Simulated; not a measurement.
# Calculated records

**Collinear magnetic orders of Mn2P**

The structure is hexagonal, space group P-62m (No. 189). Conventional cell: a = 6.074 Å, b = 6.074 Å, c = 3.454 Å, α = 90.00°, β = 90.00°, γ = 120.00°. Nearest to Mn lie 5 P at 2.46 to 2.53 Å and 2 Mn at 2.69 Å. Nearest to Mn lie 4 P at 2.30 to 2.32 Å and 4 Mn at 2.68 to 2.69 Å. P has 9 Mn at 2.32 to 2.46 Å nearest. Nearest to P lie 9 Mn at 2.30 to 2.53 Å. Farther neighbours are not listed.

```
method                            : PBE; plane-wave spin-polarised DFT, collinear, PAW, self-consistent single point; PAW set soft_1 (and 2 further levels or steps)
program                           : unnamed code
settings of one run               : cutoff 420 eV, 6×6×10 k-mesh, Fermi-Dirac occupations, smearing width 0.05 eV, search for lower states off, start orbitals atoms, PAW set soft 1
cost                              : 7 runs, 62 min in all on 4 threads of Arm Neoverse V2, shared host (the runs of this entry)
notes                             : The run is spin-polarised, with a total moment of 3.46 μB a cell. The program’s warnings: seeded moment not kept. Functional: PBE. Moments collapse or turn in other orders of this system. The cell is a database entry; whether it is the phase that this substance takes at low temperature was not checked, so the results belong to this structure alone. The program’s own search for lower states was off in the run that this rests on. A coupling run on the lowest state with moments reads a negative rotation (-164 meV a cell at q = (0.00, 0.00, 0.00) of its cell, a point of a coarse mesh), so another order, collinear or not, may lie lower; [rest of the remark cut]
lowest state found                : ferrimagnetic (initial antiferro ++−−−+)
largest site moment in that state : 2.89 μB
net moment a cell in that state   : 3.46 μB
next state                        : ferrimagnetic, 10.1 meV a magnetic atom higher
```

Of the runs that finished, the ferrimagnetic state from the start «antiferro ++−−−+» lies lowest, with moments up to 2.89 μB, 10 meV a magnetic atom below the next, another ferrimagnetic state. 3 of 6 starts lost or turned typed moments, so their energies belong to the state reached, not the one typed.

[Logs and program files are shortened in this print: banners, set-up blocks, solver, clock and traceback lines can be left out without a mark of their own.]

[Logs are printed without paths, hosts, clocks, repeated set-up lines and the standing remarks that a program may print on its own settings, such as how far it seeks lower states.]

[Hosts, paths, dates, database ids (printed as entryN), source tags and the programs' standing remarks are cut or masked in the printed files.]

[Where a cell is said to come from a database of computed structures, the database is the Materials Project.]
